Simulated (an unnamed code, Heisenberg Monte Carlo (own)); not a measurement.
**From J_ij to an ordering temperature, by hand: KMnF3**

Task: from a short table of exchange couplings for KMnF3, derive the molecular field and what follows from it.

Method: PBEsol with U = 4 eV on Mn d; plane-wave spin-polarised DFT, collinear, PAW, exchange couplings from one run's states; PAW set soft_1, in the unnamed code.

In doubt: couplings from runs with rigid moments are approximate, which bears on exchange couplings and what follows from them.

**1. The structure**

Symmetry: Pm-3m, No. 221, cubic system. The conventional cell has a = 4.189 Å, b = 4.189 Å, c = 4.189 Å, α = 90.00°, β = 90.00°, γ = 90.00°. K has 12 F at 2.96 Å nearest. Mn has 6 F at 2.09 Å nearest. Nearest to F lie 2 Mn at 2.09 Å and 4 K at 2.96 Å. Farther neighbours and most contacts between anions are not listed.

**2. What the run gave**

Contents of input.yaml:

```yaml
crystal:
  lattice:
    - [8.3786, 0.0, 0.0]
    - [4.1893, 4.1893, 0.0]
    - [4.1893, 0.0, 4.1893]
  atoms:
    - { symbol: K, position: [0.75, 0.5, 0.5] }
    - { symbol: K, position: [0.25, 0.5, 0.5] }
    - { symbol: Mn, position: [0.0, 0.0, 0.0], spin: 4.2 }
    - { symbol: Mn, position: [0.5, 0.0, 0.0], spin: -4.2 }
    - { symbol: F, position: [0.25, 0.0, 0.0] }
    - { symbol: F, position: [0.75, 0.0, 0.0] }
    - { symbol: F, position: [0.75, 0.5, 0.0] }
    - { symbol: F, position: [0.25, 0.5, 0.0] }
    - { symbol: F, position: [0.75, 0.0, 0.5] }
    - { symbol: F, position: [0.25, 0.0, 0.5] }
magnetization:
  spin_polarized: true
kpoints:
  mp_grid: { grid: [3, 6, 6] }
  band_path:
    path:
      - [0.0, 0.0, 0.0]
      - [0.0, 0.5, 0.0]
      - [0.25, 0.625, 0.25]
      - [0.75, 0.75, 0.375]
      - [0.0, 0.0, 0.0]
      - [0.5, 0.5, 0.5]
      - [0.5, 0.75, 0.25]
    npoints: 11
hamiltonian:
  xc: pbesol
  hubbard:
    sites: [{ species: Mn, l: d, u_eff: 4.0, starting_ns: occupation_matrices }]
  pseudopotentials: { kind: paw, paw: { folder: soft_1 }, xc_functional: pbe }
scf:
  occupations: { method: fermi_dirac, width: 0.05 }
  lower_state_search: "off"
output:
  write_bands: true
  eigenstates:
    nscf_kmesh: { grid: [3, 6, 6] }
    top_band: c90
    exchange_couplings: { magnetic: [{ species: Mn }] }
checkpoint:
  read: ground.run
```

Command:

```
$ dft run input.yaml --threads 4 --pin off --max-ram 8192MiB --backend cpu --events-out ev --progress --plain --runs-dir out
```

Numbers of over 12 decimals in the logs are rounded to 6 here.

Output:

```text
[...]
k-point 1 ↑: bands = [... 41 lower, 3.3121, 3.3121, 4.7052, 4.7214, 9.1829, 10.9017, 10.9017, 10.9131, ... 11 higher]
  k-point 2 ↑: bands = [... 41 lower, 3.4739, 3.4739, 4.5466, 4.7068, 10.1818, 10.9307, 10.9363, 10.9363, ... 11 higher]
  k-point 9 ↓: bands = [... 41 lower, 3.4042, 3.4326, 4.6931, 4.7765, 10.7162, 10.9177, 10.9271, 10.9365, ... 11 higher]
Occupation matrices written to <dir>
[key lines of the parts left out:]
SCF converged after 13 iterations
Magnetization: 0.0000 μB (45.0000 up, 45.0000 down)
Free energy (F): -15579.470726 eV
Fermi energy:    6.873964 eV
```

The job ended after 84 s (4 threads of Arm Neoverse V1, shared host; peak memory 1.4 GiB; 5.4 min of CPU time).

This run about the antiferromagnetic state, at constrained moments, gave the couplings below. The convention is E = −Σ J_ij e_i·e_j over ordered pairs of unit vectors, so every pair counts twice and J > 0 favours parallel moments. The Mn atoms that carry the moments see the same couplings, so one of them stands for all; s is +1 for neighbours whose moment is parallel in this state and −1 for opposed ones.

```
distance (Å)  neighbours z   s  J (meV)
        4.19             6  -1    -2.55
        5.92            12  +1  -0.0274
```

Shells beyond 5.92 Å are left out: from this cut on the running sum stays, over the next shells, within 2.5 % of the sum out to 10.3 Å, so closeness to the program's value is partly built in; the exercise shows the formula.

**3. Mean-field temperature**

Replace the neighbours of one spin by their thermal mean, ⟨e_j⟩ = s_j m ẑ. Since each pair enters the energy twice, the spin feels E = −h e_z with h = 2 J₀ m and J₀ = Σ z s J. A classical unit vector in this field has m = L(h/k_BT), and the Langevin function starts as L(x) ≈ x/3. A solution with m ≠ 0 first appears where 2 J₀/(3 k_BT) = 1.

| distance (Å) | z × s × J | term (meV) | running J₀ (meV) | 2 J₀/3k_B (K) |
| --- | --- | --- | --- | --- |
| 4.19 | 6 × (-1) × (-2.55) | 15.3 | 15.3 | 118 |
| 5.92 | 12 × (+1) × (-0.0274) | -0.329 | 15.0 | 116 |

With k_B = 0.08617 meV/K: T = 2 × 14.97 / (3 × 0.08617) = 116 K. The program, summing all shells, gives 116 K.

**4. Energies of other orders**

The energy of a collinear order is −Σ z s J a spin, with the signs s of that order. Summed by program over every pair out to 10.3 Å, against the free energies of self-consistent runs at a smearing of 0.05 eV (meV a magnetic atom, above «antiferro q=(1/2,1/2,1/2) +−»; q in fractions of the reciprocal vectors of the smallest cell):

| typed order | from the couplings | self-consistent | largest moment (μB) |
| --- | --- | --- | --- |
| antiferro q=(0,1/2,1/2) +− | 9.78 | 8.76 | 4.19 |
| antiferro q=(0,0,1/2) +− | 20.0 | 18.6 | 4.20 |
| ferro + | 30.6 | 29.0 | 4.21 |

**5. Results**

```
J₀ from the table                     : 15.0 meV
mean-field temperature by hand        : 116 K
mean-field temperature of the program : 116 K
```

In words: The table gives J₀ = 15.0 meV and a mean-field temperature of 116 K, 0.33 % from the program's value. Summed by distance, the neighbours at 4.19 Å support the order most, with 15.3 meV. The couplings miss the energies of the other orders by up to 12 %; leaving out the last 1 Å of pairs moves the sums by under 0.01 meV. Fluctuations lower the estimate: 76.1 K by Tyablikov, 81.4 K by Monte Carlo (own code), smoothed heat-capacity peak and 88.8 K by its susceptibility peak, against 116 K in mean field.

To bear in mind: In sibling runs with other settings (the kind of rotation, the Hubbard U and strain; 1 of 12 at rigid moments) the mean-field temperature, where this order stays the lowest by its couplings, runs from 51.5 to 305 K. This exercise is set only for crystals whose listed pairs give the program's mean-field value within 4 %, so that agreement is no test of the method. Temperatures are for classical spins of fixed length. The cell is a database entry; whether it is the phase that this substance takes at low temperature was not checked, so the results belong to this structure alone. The program's own search for lower states was off in the run that this rests on.

[Logs and program files are shortened in this print: banners, set-up blocks, solver, clock and traceback lines can be left out without a mark of their own.]

[Logs are printed without paths, hosts, clocks, repeated set-up lines and the standing remarks that a program may print on its own settings, such as how far it seeks lower states.]

[Hosts, paths, dates, database ids (printed as entryN), source tags and the programs' standing remarks are cut or masked in the printed files.]

[Where a cell is said to come from a database of computed structures, the database is the Materials Project.]
